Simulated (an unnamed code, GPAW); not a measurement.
**How Ni2TeSe (model structure) absorbs and reflects light**

Aim: the dielectric function of Ni2TeSe (model structure), and the optical constants that follow from it. The structure is a model built here, which may or may not match a known phase. It was built so: 1 of the 2 Te atoms of the cell replaced by Se in the P6_3/mmc structure of NiTe. The cell is first relaxed with the unnamed code.

Program: GPAW 26.7.0. Level of theory: DFT, revPBE, plane-wave PAW (GPAW data sets), scalar-relativistic, RPA, optical limit. Results are calculated unless marked as measured.

Most raw output is cut from this account.

### 1. Starting point

It takes space group P-6m2 (No. 187, hexagonal). Conventional cell: a = 3.835 Å, b = 3.835 Å, c = 5.188 Å, α = 90.00°, β = 90.00°, γ = 120.00°. Te has 6 Ni at 2.57 Å nearest. Se has 6 Ni at 2.57 Å nearest. Nearest to Ni lie 3 Se at 2.57 Å and 3 Te at 2.57 Å and 2 Ni at 2.59 Å. 1 of the 2 Te atoms of the cell replaced by Se in the P6_3/mmc structure of NiTe. Farther neighbours and most contacts between anions are not listed.

### 2. Relaxation

Spectra hang on bond lengths, so the cell is first brought to its minimum.

This step: DFT, revPBE, plane-wave PAW, default files, scalar-relativistic, relaxation (unnamed code).

input.yaml

```yaml
crystal:
  lattice:
    - [3.83466527, 0.0, 0.0]
    - [-1.91733263, 3.32091754, 0.0]
    - [0.0, 0.0, 5.18847557]
  atoms:
    - { symbol: Te, position: [0.33333333, 0.66666667, 0.25] }
    - { symbol: Se, position: [0.66666667, 0.33333333, 0.75] }
    - { symbol: Ni, position: [0.0, 0.0, 0.5], spin: 1.0 }
    - { symbol: Ni, position: [0.0, 0.0, 0.0], spin: 1.0 }
magnetization:
  spin_polarized: true
kpoints:
  mp_grid: { grid: [7, 7, 5] }
scf:
  occupations: { method: fermi_dirac, width: 0.05 }
hamiltonian:
  xc: revpbe
output:
  forces: true
  stress: true
relax:
  f_tol: 0.02
  max_steps: 50
  cell: {}
```

Run with:

```console
> dft run input.yaml --threads 1 --pin off --max-ram 4096MiB --backend cpu --events-out ev --progress --plain --runs-dir out
```

It took 92 s on 1 thread of Arm Neoverse V2, shared host; peak memory 0.41 GiB.

Relaxation path:

| step | energy less that of the first step (eV) | largest force component (eV/Å) | pressure (GPa) | volume (Å³) |
| --- | --- | --- | --- | --- |
| 1 | 0.0000 | 0.4333 | 6.48 | 66.07 |
| 2 | -0.0811 | 0.1553 | 0.08 | 69.76 |
| 3 | -0.0836 | 0.0890 | -0.07 | 69.86 |
| 4 | -0.0848 | 0.0026 | 0.02 | 69.79 |
| 5 | -0.0848 | 0.0013 | 0.00 | 69.81 |
| 6* | -0.0856 | 0.0015 | -0.02 | 69.81 |

Relaxation steps marked * repeat the geometry before them on a plane-wave basis chosen anew for their cell, so energy and pressure can jump there.

The run keeps the 12 symmetry operations that it works with, so distortions that break them were not tested.

| conventional cell, symmetrised | before | after | change |
| --- | --- | --- | --- |
| a (Å) | 3.835 | 3.903 | +1.8 % |
| b (Å) | 3.835 | 3.903 | +1.8 % |
| c (Å) | 5.188 | 5.292 | +2.0 % |
| volume (Å³/atom) | 16.52 | 17.45 | +5.6 % |

The atoms that moved most (Å, as changes of fractional coordinates times the final cell):

| atom | dx | dy | dz | length |
| --- | --- | --- | --- | --- |
| Ni3 | 0.000 | 0.000 | 0.038 | 0.038 |
| Ni4 | 0.000 | 0.000 | -0.038 | 0.038 |

Final coordinates:

```xyz
4
Lattice="3.9027 0.0000 0.0000 -1.9513 3.3798 0.0000 0.0000 0.0000 5.2922" Properties=species:S:1:pos:R:3 pbc="T T T"
Te    0.0000    2.2532    1.3231
Se    1.9513    1.1266    3.9692
Ni    0.0000    0.0000    2.6842
Ni    0.0000    0.0000   -0.0380
```

The relaxation ends with a largest force component of 0.0015 eV/Å and a pressure of -0.02 GPa. The starting moments have collapsed: the run ends non-magnetic.

### 3. Ground state

First the ground state: is it a metal or has it a gap?

This step: DFT, revPBE, plane-wave PAW (GPAW data sets), scalar-relativistic, ground state (GPAW 26.7.0).

gs.py

```python
from ase import Atoms
from ase.dft.bandgap import bandgap
from gpaw import GPAW, PW, FermiDirac

atoms = Atoms(['Te', 'Se', 'Ni', 'Ni'],
              cell=[[3.90266177, 0.00000000, 0.00000000],
                    [-1.95133088, 3.37980424, 0.00000000],
                    [0.00000000, 0.00000000, 5.29224520]],
              scaled_positions=[[0.33333333, 0.66666667, 0.25000000],
                                [0.66666667, 0.33333333, 0.75000000],
                                [1.00000000, 0.00000000, 0.50718847],
                                [1.00000000, 0.00000000, 0.99281153]],
              pbc=[True, True, True])
atoms.set_initial_magnetic_moments([0.0, 0.0, 1.0, 1.0])
atoms.calc = GPAW(mode=PW(400), xc='revPBE', kpts={'size': (7, 7, 4), 'gamma': True},
                  occupations=FermiDirac(0.05), maxiter=150, txt='gs.txt')
print('energy (eV)', atoms.get_potential_energy())
print('Fermi level (eV)', atoms.calc.get_fermi_level())
print('valence electrons', atoms.calc.get_number_of_electrons())
print('gap (eV)', bandgap(atoms.calc, output=None)[0])
print('direct gap (eV)', bandgap(atoms.calc, direct=True, output=None)[0])
print('moments', atoms.get_magnetic_moments().round(3).tolist())
atoms.calc.write('gs.gpw')
```

Run with:

```console
> OMP_NUM_THREADS=1 python gs.py
```

Read-outs, printed or worked out from the files:

* energy: -20.37 eV
* Fermi energy: 8.452 eV
* electrons: 44

There are states at the Fermi level within the smearing, so the occupations stay smeared and the carriers get a Drude term.

### 4. Bands for the response

The response needs many more empty bands than the density does.

This step: DFT, revPBE, plane-wave PAW (GPAW data sets), scalar-relativistic, bands at fixed density (GPAW 26.7.0).

nscf.py

```python
from ase.dft.bandgap import bandgap
from gpaw import GPAW, FermiDirac

calc = GPAW('gs.gpw').fixed_density(kpts={'size': (12, 12, 6), 'gamma': True}, nbands=62, convergence={'bands': 56},
                                    occupations=FermiDirac(0.05), txt='nscf.txt')
print('gap (eV)', bandgap(calc, output=None)[0])
print('direct gap (eV)', bandgap(calc, direct=True, output=None)[0])
print('top band over the Fermi level (eV)', min(calc.get_eigenvalues(kpt=k)[55] for k in range(len(calc.get_ibz_k_points()))) - calc.get_fermi_level())
calc.write('full.gpw', mode='all')
```

Run with:

```console
> OMP_NUM_THREADS=1 python nscf.py
```

### 5. Dielectric function, RPA

Local fields let the induced charge screen the field inside the cell, which as a rule lowers ε, most along directions where the density is uneven.

This step: DFT, revPBE, plane-wave PAW (GPAW data sets), scalar-relativistic, RPA, optical limit (GPAW 26.7.0).

df.py

```python
from gpaw.response.df import DielectricFunction

df = DielectricFunction('full.gpw', frequencies={'type': 'nonlinear', 'domega0': 0.03, 'omega2': 8},
                        ecut=50,
                        eta=0.05,
                        nbands=56,
                        rate=0.1,
                        txt='df.txt')
for direction in ['x', 'z']:
    df.get_dielectric_function(xc='RPA', direction=direction, filename=f'df_{direction}.csv')
```

Run with:

```console
> OMP_NUM_THREADS=1 python df.py
```

Some rows of df_x.csv (energy; Re and Im without local fields; Re and Im with them):

```text
0.000000, 2817.205364, 0.000000, 2816.023729, 0.000000
0.460735, -210.966695, 153.403335, -211.569354, 153.287127
0.943989, -40.084601, 50.453341, -40.339378, 49.957107
1.451455, -18.203276, 26.870425, -18.236974, 26.655366
1.984998, -9.474189, 14.611279, -9.534104, 14.600873
2.546682, -4.776548, 7.967944, -5.027513, 8.209692
3.138794, -2.967812, 7.815616, -3.693690, 7.879241
3.763875, -0.167819, 9.324487, -0.832538, 8.983081
4.424758, -1.621264, 9.536096, -1.896463, 9.041190
5.124608, -3.847378, 6.481578, -3.973285, 6.213297
5.866977, -0.777137, 3.948964, -1.081196, 3.704498
6.655862, 1.099388, 5.006336, 0.594633, 4.506595
7.495775, 0.374978, 7.660568, 0.231853, 6.332433
8.391833, -2.942552, 6.274843, -2.163935, 5.777690
9.349861, -2.176647, 3.396902, -2.046122, 2.981818
10.376517, -2.308480, 2.421232, -1.956727, 2.294238
11.479449, -1.841874, 1.834273, -1.615440, 1.816315
12.667487, -1.422125, 1.336469, -1.203314, 1.315056
13.950874, -0.945317, 1.067278, -0.715808, 1.119761
```

The Im ε has structure finer than the step of the table below, so its rows give means over 0.5 eV, whole bins alone (the curve runs from 0.305 to 15.0 eV). Peaks (eV: height): E ∥ x 0.94: 50.0; E ∥ z 3.68: 14.4.

Sum at mesh points, not converged in k. Im ε against photon energy; means over each step:

```csv
photon energy (eV),E ∥ x,E ∥ z
1.0,37.6,37.3
1.5,24.2,17.7
2.0,14.3,8.07
2.5,9.69,6.15
3.0,8.51,7.56
3.5,8.37,12.2
4.0,9.04,9.38
4.5,8.46,6.59
5.0,7.01,4.94
5.5,4.72,3.17
6.0,3.73,4.95
6.5,4.22,5.06
7.0,5.40,6.26
7.5,6.22,4.47
8.0,6.44,3.24
8.5,4.57,2.91
9.0,3.18,3.71
9.5,2.93,2.31
10.0,2.82,3.02
10.5,2.15,2.74
11.0,2.17,2.72
11.5,1.74,1.98
12.0,1.47,1.61
12.5,1.40,1.64
13.0,1.15,1.47
13.5,1.07,1.28
14.0,1.10,1.19
14.5,1.06,1.10
```

Values under 1 per cm are given as 1; sum at mesh points, not converged in k. Absorption coefficient against photon energy:

| photon energy (eV) | E ∥ x (1/cm) | E ∥ z (1/cm) |
| --- | --- | --- |
| 0.492 | 7.0e5 | 8.1e5 |
| 1.010 | 7.2e5 | 8.1e5 |
| 1.486 | 7.6e5 | 9.0e5 |
| 1.985 | 7.4e5 | 7.7e5 |
| 2.508 | 7.5e5 | 6.7e5 |
| 3.018 | 7.3e5 | 6.4e5 |
| 3.510 | 7.5e5 | 8.8e5 |
| 3.980 | 8.5e5 | 1.0e6 |
| 4.516 | 1.1e6 | 1.1e6 |
| 4.981 | 1.2e6 | 9.2e5 |
| 5.515 | 1.1e6 | 6.6e5 |
| 6.021 | 9.0e5 | 1.0e6 |
| 6.494 | 8.8e5 | 1.0e6 |
| 6.985 | 1.1e6 | 1.5e6 |
| 7.496 | 1.3e6 | 1.5e6 |
| 8.026 | 2.0e6 | 1.4e6 |
| 8.516 | 1.9e6 | 1.2e6 |
| 9.023 | 1.6e6 | 1.5e6 |
| 9.483 | 1.5e6 | 1.2e6 |
| 10.026 | 1.6e6 | 1.4e6 |
| 10.519 | 1.6e6 | 1.6e6 |
| 11.029 | 1.6e6 | 1.7e6 |
| 11.479 | 1.7e6 | 1.7e6 |
| 12.023 | 1.5e6 | 1.4e6 |
| 12.504 | 1.5e6 | 1.5e6 |
| 13.000 | 1.4e6 | 1.5e6 |
| 13.512 | 1.4e6 | 1.5e6 |
| 14.040 | 1.4e6 | 1.4e6 |
| 14.493 | 1.5e6 | 1.5e6 |

The Im ε, E ∥ x has structure finer than the step of the table below, so its rows give means over 0.5 eV, whole bins alone (the curve runs from 0.305 to 15.0 eV). Peaks (eV: height): without local fields 0.94: 50.5; with local fields 0.94: 50.0.

Sum at mesh points, not converged in k. The Im ε, E ∥ x by photon energy; means over each step:

| photon energy (eV) | without local fields | with local fields |
| --- | --- | --- |
| 1.0 | 37.9 | 37.6 |
| 1.5 | 24.4 | 24.2 |
| 2.0 | 14.3 | 14.3 |
| 2.5 | 9.43 | 9.69 |
| 3.0 | 8.31 | 8.51 |
| 3.5 | 8.56 | 8.37 |
| 4.0 | 9.45 | 9.04 |
| 4.5 | 8.85 | 8.46 |
| 5.0 | 7.34 | 7.01 |
| 5.5 | 4.98 | 4.72 |
| 6.0 | 3.93 | 3.73 |
| 6.5 | 4.59 | 4.22 |
| 7.0 | 6.17 | 5.40 |
| 7.5 | 7.38 | 6.22 |
| 8.0 | 7.13 | 6.44 |
| 8.5 | 4.81 | 4.57 |
| 9.0 | 3.52 | 3.18 |
| 9.5 | 3.44 | 2.93 |
| 10.0 | 3.17 | 2.82 |
| 10.5 | 2.30 | 2.15 |
| 11.0 | 2.30 | 2.17 |
| 11.5 | 1.75 | 1.74 |
| 12.0 | 1.59 | 1.47 |
| 12.5 | 1.46 | 1.40 |
| 13.0 | 1.26 | 1.15 |
| 13.5 | 1.12 | 1.07 |
| 14.0 | 1.08 | 1.10 |
| 14.5 | 0.975 | 1.06 |

The reflectivity at normal incidence has structure finer than the step of the table below, so its rows give means over 0.25 eV, whole bins alone (the curve runs from 0.305 to 15.0 eV). Peaks (eV: height): E ∥ x 0.461: 92.7, 5.125: 52.5, 8.087: 51.9, 8.641: 56.3, 10.306: 48.0, 11.633: 48.9; E ∥ z 3.721: 61.1, 4.470: 61.2, 5.221: 56.7, 7.210: 48.4, 7.612: 49.6, 9.218: 48.2, 11.556: 46.6.

Sum at mesh points, not converged in k. Reflectivity at normal incidence against photon energy; means over each step:

| photon energy (eV) | E ∥ x (%) | E ∥ z (%) |
| --- | --- | --- |
| 0.50 | 91.2 | 92.8 |
| 0.75 | 87.0 | 92.4 |
| 1.00 | 80.7 | 86.7 |
| 1.25 | 75.8 | 85.5 |
| 1.50 | 73.2 | 86.2 |
| 1.75 | 72.7 | 84.2 |
| 2.00 | 66.6 | 77.9 |
| 2.25 | 65.7 | 73.1 |
| 2.50 | 57.4 | 58.6 |
| 2.75 | 52.5 | 45.5 |
| 3.00 | 49.4 | 40.3 |
| 3.25 | 43.2 | 36.9 |
| 3.50 | 39.8 | 47.3 |
| 3.75 | 43.1 | 54.6 |
| 4.00 | 39.8 | 47.8 |
| 4.25 | 46.0 | 54.8 |
| 4.50 | 45.2 | 56.4 |
| 4.75 | 45.7 | 52.1 |
| 5.00 | 49.4 | 43.5 |
| 5.25 | 48.0 | 53.2 |
| 5.50 | 44.7 | 32.4 |
| 5.75 | 40.2 | 26.8 |
| 6.00 | 31.6 | 28.9 |
| 6.25 | 27.5 | 33.6 |
| 6.50 | 26.1 | 30.7 |
| 6.75 | 26.2 | 33.2 |
| 7.00 | 28.8 | 42.0 |
| 7.25 | 32.7 | 44.1 |
| 7.50 | 34.4 | 43.6 |
| 7.75 | 36.6 | 45.7 |
| 8.00 | 47.7 | 40.4 |
| 8.25 | 45.0 | 37.8 |
| 8.50 | 50.5 | 34.1 |
| 8.75 | 51.0 | 29.0 |
| 9.00 | 45.1 | 34.6 |
| 9.25 | 44.5 | 45.9 |
| 9.50 | 41.9 | 34.3 |
| 9.75 | 41.6 | 28.3 |
| 10.00 | 42.7 | 28.2 |
| 10.25 | 46.0 | 35.7 |
| 10.50 | 46.1 | 34.0 |
| 10.75 | 41.8 | 34.3 |
| 11.00 | 39.2 | 35.8 |
| 11.25 | 44.6 | 41.5 |
| 11.50 | 46.8 | 45.2 |
| 11.75 | 47.0 | 42.1 |
| 12.00 | 40.5 | 37.2 |
| 12.25 | 40.7 | 35.1 |
| 12.50 | 42.0 | 35.2 |
| 12.75 | 44.0 | 36.4 |
| 13.00 | 40.4 | 36.0 |
| 13.25 | 40.4 | 37.3 |
| 13.50 | 36.9 | 35.4 |
| 13.75 | 34.1 | 34.9 |
| 14.00 | 35.2 | 34.4 |
| 14.25 | 33.0 | 32.2 |
| 14.50 | 36.0 | 35.6 |
| 14.75 | 37.6 | 34.1 |

The loss function −Im 1/ε at q → 0 has structure finer than the step of the table below, so its rows give means over 0.5 eV, whole bins alone (the curve runs from 0.305 to 15.0 eV). Peaks (eV: height): E ∥ x 6.23: 0.274; E ∥ z 5.51: 0.406, 8.52: 0.340, 9.55: 0.400.

Sum at mesh points, not converged in k. Loss function −Im 1/ε at q → 0 against energy loss; means over each step:

```csv
energy loss (eV),E ∥ x,E ∥ z
1.0,0.0141,0.00773
1.5,0.0259,0.0134
2.0,0.0423,0.0308
2.5,0.0751,0.0928
3.0,0.103,0.129
3.5,0.120,0.0787
4.0,0.111,0.0945
4.5,0.111,0.102
5.0,0.118,0.150
5.5,0.171,0.262
6.0,0.254,0.203
6.5,0.234,0.198
7.0,0.181,0.145
7.5,0.161,0.178
8.0,0.135,0.241
8.5,0.151,0.304
9.0,0.211,0.238
9.5,0.247,0.346
10.0,0.246,0.318
10.5,0.275,0.317
11.0,0.320,0.300
11.5,0.309,0.311
12.0,0.415,0.439
12.5,0.421,0.455
13.0,0.512,0.485
13.5,0.630,0.563
14.0,0.671,0.637
14.5,0.666,0.663
```

From ε follow the optical constants at some laser and lamp lines:

| wavelength (nm) | n x | k x | R (%) x | 1/α x | n z | k z | R (%) z | 1/α z |
| --- | --- | --- | --- | --- | --- | --- | --- | --- |
| 1550 | 2.38 | 8.022 | 87.4 | 15 nm | 2.04 | 9.710 | 92.1 | 13 nm |
| 633 | 1.91 | 3.701 | 65.5 | 14 nm | 1.02 | 3.904 | 78.9 | 13 nm |
| 450 | 1.78 | 2.776 | 53.9 | 13 nm | 1.59 | 2.234 | 45.7 | 16 nm |
| 365 | 2.03 | 1.971 | 37.8 | 15 nm | 2.80 | 2.421 | 44.9 | 12 nm |
| 308 | 1.90 | 1.988 | 38.5 | 12 nm | 1.78 | 2.549 | 49.9 | 9.6 nm |
| 248 | 1.58 | 2.398 | 49.1 | 8.2 nm | 1.27 | 1.812 | 40.0 | 11 nm |
| 193 | 1.46 | 1.382 | 26.6 | 11 nm | 1.52 | 1.647 | 32.9 | 9.3 nm |

In reflection the computed colour is yellow: x = 0.342, y = 0.365, luminous reflectivity 68 %.

### 6. Results

In words: At this level (revPBE, RPA) Ni2TeSe is a metal. The mesh is too coarse to trust the carriers' weight, the reflectivity or the colour to better than tens of per cent. The cell grew by 5.6 % in volume. In reflection the computed colour is yellow: x = 0.342, y = 0.365, luminous reflectivity 68 %. The carriers' damping of 0.1 eV is typed, not computed; it shapes the response at the lowest energies. Spin-orbit coupling is left out although heavy atoms are present. The magnetic state comes from one start and need not be the lowest. In this version of GPAW the matrix elements of the optical limit are incomplete, which can lower ε − 1 by up to a tenth where first-row anions or d states rule, and shift it by more in d metals. GPAW's carrier term has the form −ωp²/(ω + i·rate)², which damps like twice the rate and fails at low energy, so the curves leave the lowest energies out. The sum runs over mesh points 0.20 Å⁻¹ apart with no interpolation, so peaks are partly noise of the mesh, and the Drude plasma energy, a sum over the Fermi surface, isn't converged.

[Machine, clock and banner lines and Python warnings are left out of the logs.]

[Logs are printed without paths, hosts, clocks, repeated set-up lines and the standing remarks that a program may print on its own settings, such as how far it seeks lower states.]

[Hosts, paths, dates, database ids (printed as entryN), source tags and the programs' standing remarks are cut or masked in the printed files.]
